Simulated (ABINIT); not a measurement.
# A GW chain in ABINIT: MgO (P6_3mc), part 3 of 3

Aim: the G0W0 gap of MgO (P6_3mc) on LDA, step by step.

ABINIT 10.8.3; LDA and many-body steps on it, plane waves. Known limits of the many-body steps: not at the basis limit; coarse k mesh.

So far. Step 4 (Empty states on the mesh, 3×3×2 mesh, 164 bands): On this mesh the gap is 3.379 eV. Step 5 (Screening, 3×3×2 mesh, 156 bands, screening to 225.9 eV): Local fields lower ε∞ by 8 %. On a Γ-centred mesh this coarse the value itself is usually too large, while a short band sum pulls it down.

### 6. Self-energy, 3×3×2 mesh, 156 bands, screening to 225.9 eV

The self-energy is evaluated for the states that the input lists, and the levels follow from it, in one-shot runs by the linearised quasiparticle equation.

This step: G0W0 on LDA, plane waves, norm-conserving pseudopotentials.

run.abi reads:

```
acell 3*1.0 Angstrom
rprim 
  3.307786986490 0.000000000027 0.000000000000
  -1.653893493269 2.864627560595 0.000000000000
  0.000000000000 0.000000000000 4.982881670000
ntypat 2
znucl 12 8
natom 4
typat 1 1 2 2
xred 
  0.333333333333 0.666666666667 0.002159740000
  0.666666666667 0.333333333333 0.502159740000
  0.333333333333 0.666666666667 0.402440260000
  0.666666666667 0.333333333333 0.902440260000
pp_dirpath "pseudos"
pseudos "Mg.upf, O.upf"
ecut 38
ngkpt 3 3 2
nshiftk 1
shiftk 0 0 0
kptopt 1
chksymbreak 0
istwfk *1
occopt 1
irdwfk 1
optdriver 4
nband 156
gwcalctyp 0
ecutsigx 38
symsigma 1
nkptgw 2
kptgw 
  0.0000000000 0.0000000000 0.0000000000
  0.0000000000 0.0000000000 0.5000000000
bdgw 
  14 18
  13 18
ecuteps 8.3
irdscr 1
ppmodel 1
indata_prefix "in"
outdata_prefix "out"
tmpdata_prefix "tmp"
```

Started as:

```sh
$ OMP_NUM_THREADS=1 mpirun -n 4 abinit run.abi > log
```

Numbers of over 12 decimals in the logs are rounded to 6 here.

The log of the run:

```text
.Version 10.8.3 of ABINIT. v10.8.2 released Aug 2026.

 Symmetries : space group P6_3 m c (#186); Bravais hP (primitive hexag.)
[... echo of the input left out ...]
== DATASET  1 ==================================================================
-   mpi_nproc: 4, omp_nthreads: 1 (-1 if OMP is not activated)

--- !DatasetInfo
iteration_state: {dtset: 1, }
dimensions: {natom: 4, nkpt: 6, mband: 156, nsppol: 1, nspinor: 1, nspden: 1, mpw: 3588, }
cutoff_energies: {ecut:  38.0, pawecutdg:  -1.0, }
electrons: {nelect:   3.20000000E+01, charge:   0.00000000E+00, occopt:   1.00000000E+00, tsmear:   1.00000000E-02, }

 SIGMA: Calculation of the GW corrections

 Based on a program developped by R.W. Godby, V. Olevano, G. Onida, and L. Reining.
 Incorporated in ABINIT by V. Olevano, G.-M. Rignanese, and M. Torrent.
.Using double precision arithmetic ; gwpc =  8

[... cell and pseudopotentials left out ...]
--------------------------------------------------------------------------------

 ==== K-mesh for the wavefunctions ====
 Number of points in the irreducible wedge :     6
[... list of points left out ...]
 Together with 12 symmetry operations and time-reversal symmetry
 yields    18 points in the full Brillouin Zone.

 ==== Q-mesh for screening function ====
 Number of points in the irreducible wedge :     6
[... list of points left out ...]
 Together with 12 symmetry operations and time-reversal symmetry
 yields    18 points in the full Brillouin Zone.

 vcoul_init : cutoff-mode = AUXILIARY_FUNCTION
 q-points for optical limit:   1
     1)      0.000010    0.000020    0.000030
 setmesh: FFT mesh size selected  =    32x   32x   54
          total number of points  =        55296

 Number of electrons calculated from density =   32.0000; Expected =   32.0000
 average of density, n =  0.100431
 r_s =    1.3346
 omega_plasma =   30.5696 [eV]

 === KS Band Gaps ===
  >>>> For spin  1
   Minimum direct gap =   3.3793 [eV], located at k-point      :   0.0000  0.0000  0.0000
   Fundamental gap    =   3.3793 [eV], Top of valence bands at :   0.0000  0.0000  0.0000
                                       Bottom of conduction at :   0.0000  0.0000  0.0000
 SIGMA fundamental parameters:
 PLASMON POLE MODEL  1
 number of plane-waves for SigmaX                 3549
 number of plane-waves for SigmaC and W            367
 number of plane-waves for wavefunctions          3549
 number of bands                                   156
 number of independent spin polarizations            1
 number of spinorial components                      1
 number of k-points in IBZ                           6
 number of q-points in IBZ                           6
 number of symmetry operations                      12
 number of k-points in BZ                           18
 number of q-points in BZ                           18
 number of frequencies for dSigma/dE                 9
 frequency step for dSigma/dE [eV]                0.25
 number of omega for Sigma on real axis              0
 max omega for Sigma on real axis  [eV]           0.00
 zcut for avoiding poles [eV]                     0.10

 EPSILON^-1 parameters (SCR file):
 dimension of the eps^-1 matrix on file            367
 dimension of the eps^-1 matrix used               367
 number of plane-waves for wavefunctions          3549
 number of bands                                   156
 number of q-points in IBZ                           6
 number of frequencies                               2
 number of real frequencies                          1
 number of imag frequencies                          1

 matrix elements of self-energy operator (all in [eV])

 Perturbative Calculation

--- !SelfEnergy_ee
iteration_state: {dtset: 1, }
kpoint     : [   0.000,    0.000,    0.000, ]
spin       : 1
KS_gap     :    3.379
QP_gap     :    5.679
Delta_QP_KS:    2.300
data: !SigmaeeData |
     Band     E0 <VxcDFT>   SigX SigC(E0)      Z dSigC/dE  Sig(E)    E-E0       E
       14   1.542 -19.106 -24.707   4.062   0.786  -0.272 -20.316  -1.210   0.332
       15   1.542 -19.106 -24.707   4.062   0.786  -0.272 -20.316  -1.210   0.332
       16   1.988 -19.454 -24.889   4.005   0.788  -0.269 -20.581  -1.126   0.862
       17   5.367 -11.254  -6.694  -3.180   0.851  -0.176 -10.081   1.173   6.541
       18  10.323 -11.128  -5.503  -3.833   0.854  -0.171  -9.599   1.529  11.852

--- !SelfEnergy_ee
iteration_state: {dtset: 1, }
kpoint     : [   0.000,    0.000,    0.500, ]
spin       : 1
KS_gap     :    6.495
QP_gap     :    9.115
Delta_QP_KS:    2.620
data: !SigmaeeData |
     Band     E0 <VxcDFT>   SigX SigC(E0)      Z dSigC/dE  Sig(E)    E-E0       E
       13   1.365 -18.976 -24.635   4.089   0.785  -0.274 -20.208  -1.232   0.133
       14   1.365 -18.976 -24.635   4.089   0.785  -0.274 -20.208  -1.232   0.133
       15   1.365 -18.976 -24.635   4.089   0.785  -0.274 -20.208  -1.232   0.133
       16   1.365 -18.976 -24.635   4.089   0.785  -0.274 -20.208  -1.232   0.133
       17   7.860 -13.021  -8.214  -3.151   0.838  -0.193 -11.633   1.388   9.248
       18   7.860 -13.021  -8.214  -3.151   0.838  -0.193 -11.633   1.388   9.248

== END DATASET(S) ==============================================================
================================================================================

 -outvars: echo values of variables after computation  --------
           etotal      0.0000000000E+00
            nband         156
             nkpt           6
          spgroup         186
 [... the other variables as echoed above ...]

 Calculation completed.
```

Run time: 19 s. Hardware: 4 MPI ranks of Arm Neoverse V1, shared host; peak memory 0.87 GiB.

This step gave:

```
G0W0 gap on the points computed              : 5.679 eV
starting gap on the mesh                     : 3.379 eV
k of the valence top                         : 0, 0, 0
k of the conduction bottom                   : 0, 0, 0
Z at the valence top                         : 0.788
Z at the conduction bottom                   : 0.851
least direct G0W0 gap on the computed points : 5.679 eV
```

The gap on the mesh goes from 3.38 eV to 5.68 eV, a correction of +2.30 eV.

Limits: finite bands, cutoff and mesh; coarse k mesh. v1 is the top filled band, c1 the lowest empty one. The levels before and after the correction (eV, zero at the valence-band top of each column):

|  | conduction bottom | valence top |
| --- | --- | --- |
| Kohn-Sham | 3.38 | 0.00 |
| G0W0 | 5.68 | 0.00 |

```csv
,level,energy (eV)
Kohn-Sham,Γ v3-v2,-0.446
Kohn-Sham,Γ v1,0.000
Kohn-Sham,Γ c1,3.379
Kohn-Sham,Γ c2,8.335
G0W0,Γ v3-v2,-0.530
G0W0,Γ v1,0.000
G0W0,Γ c1,5.679
G0W0,Γ c2,10.990
```

### 7. Where the time went

Times are wall times on 4 MPI ranks of Arm Neoverse V1, shared host, good to a factor of about two.

```csv
step,time,share,memory (GiB)
ground state,18 s,12 %,0.31
bands along the symmetry lines,21 s,14 %,0.36
empty states on the mesh,64 s,43 %,3.0
screening,27 s,18 %,0.78
self-energy,19 s,13 %,0.87
```

### 8. Outcome

| Quantity | Value |
| --- | --- |
| LDA gap | 3.38 eV, direct |
| G0W0 gap on the mesh | 5.68 eV |
| GW settings | 3×3×2 mesh, 156 bands, screening to 225.9 eV, Godby-Needs plasmon pole |
| known limits | not at the basis limit; coarse k mesh |

In words: G0W0 moves the gap on the mesh from 3.38 eV to 5.68 eV (+2.30 eV), with Z of 0.79 and 0.85 at the edges. Local fields lower the RPA ε∞ on this mesh from 3.42 to 3.16; a Γ-centred mesh this coarse tends to raise both, most where the direct gap is narrow, while a short band sum lowers them. Only 2 of the mesh's irreducible points were corrected, so a valley elsewhere could overtake. The dearest step here is «empty states on the mesh». Bands and cutoff are finite, so the gap is not at the basis limit. The miss can reach some tenths of an eV and take either sign; the mesh is an error of its own. In the G0W0 run levels were corrected at 2 k points alone, so a gap called «on the mesh» is the least over those, and an edge elsewhere would be missed. The 3×3×2 mesh is coarse for this cell, which bears on the long-range parts of exchange and screening.

[Paths, hosts, dates, memory and timing lines, banners, echoed tables and standing remarks are left out of the program output.]

[Logs are printed without paths, hosts, clocks, repeated set-up lines and the standing remarks that a program may print on its own settings, such as how far it seeks lower states.]

[Runs of the session that timed out or met a known fault of the program may be left out.]

[Hosts, paths, dates, database ids (printed as entryN), source tags and the programs' standing remarks are cut or masked in the printed files.]

[G0W0 gaps are taken among the corrected bands and points alone; a level outside them can change the order at an edge.]

[Where the unnamed code stands beside ABINIT at settings called matched, ABINIT's density can come from a denser mesh and the files from another edition; pairs whose starting gaps differed by over 0.03 eV were left out, so agreement reads better than it is.]
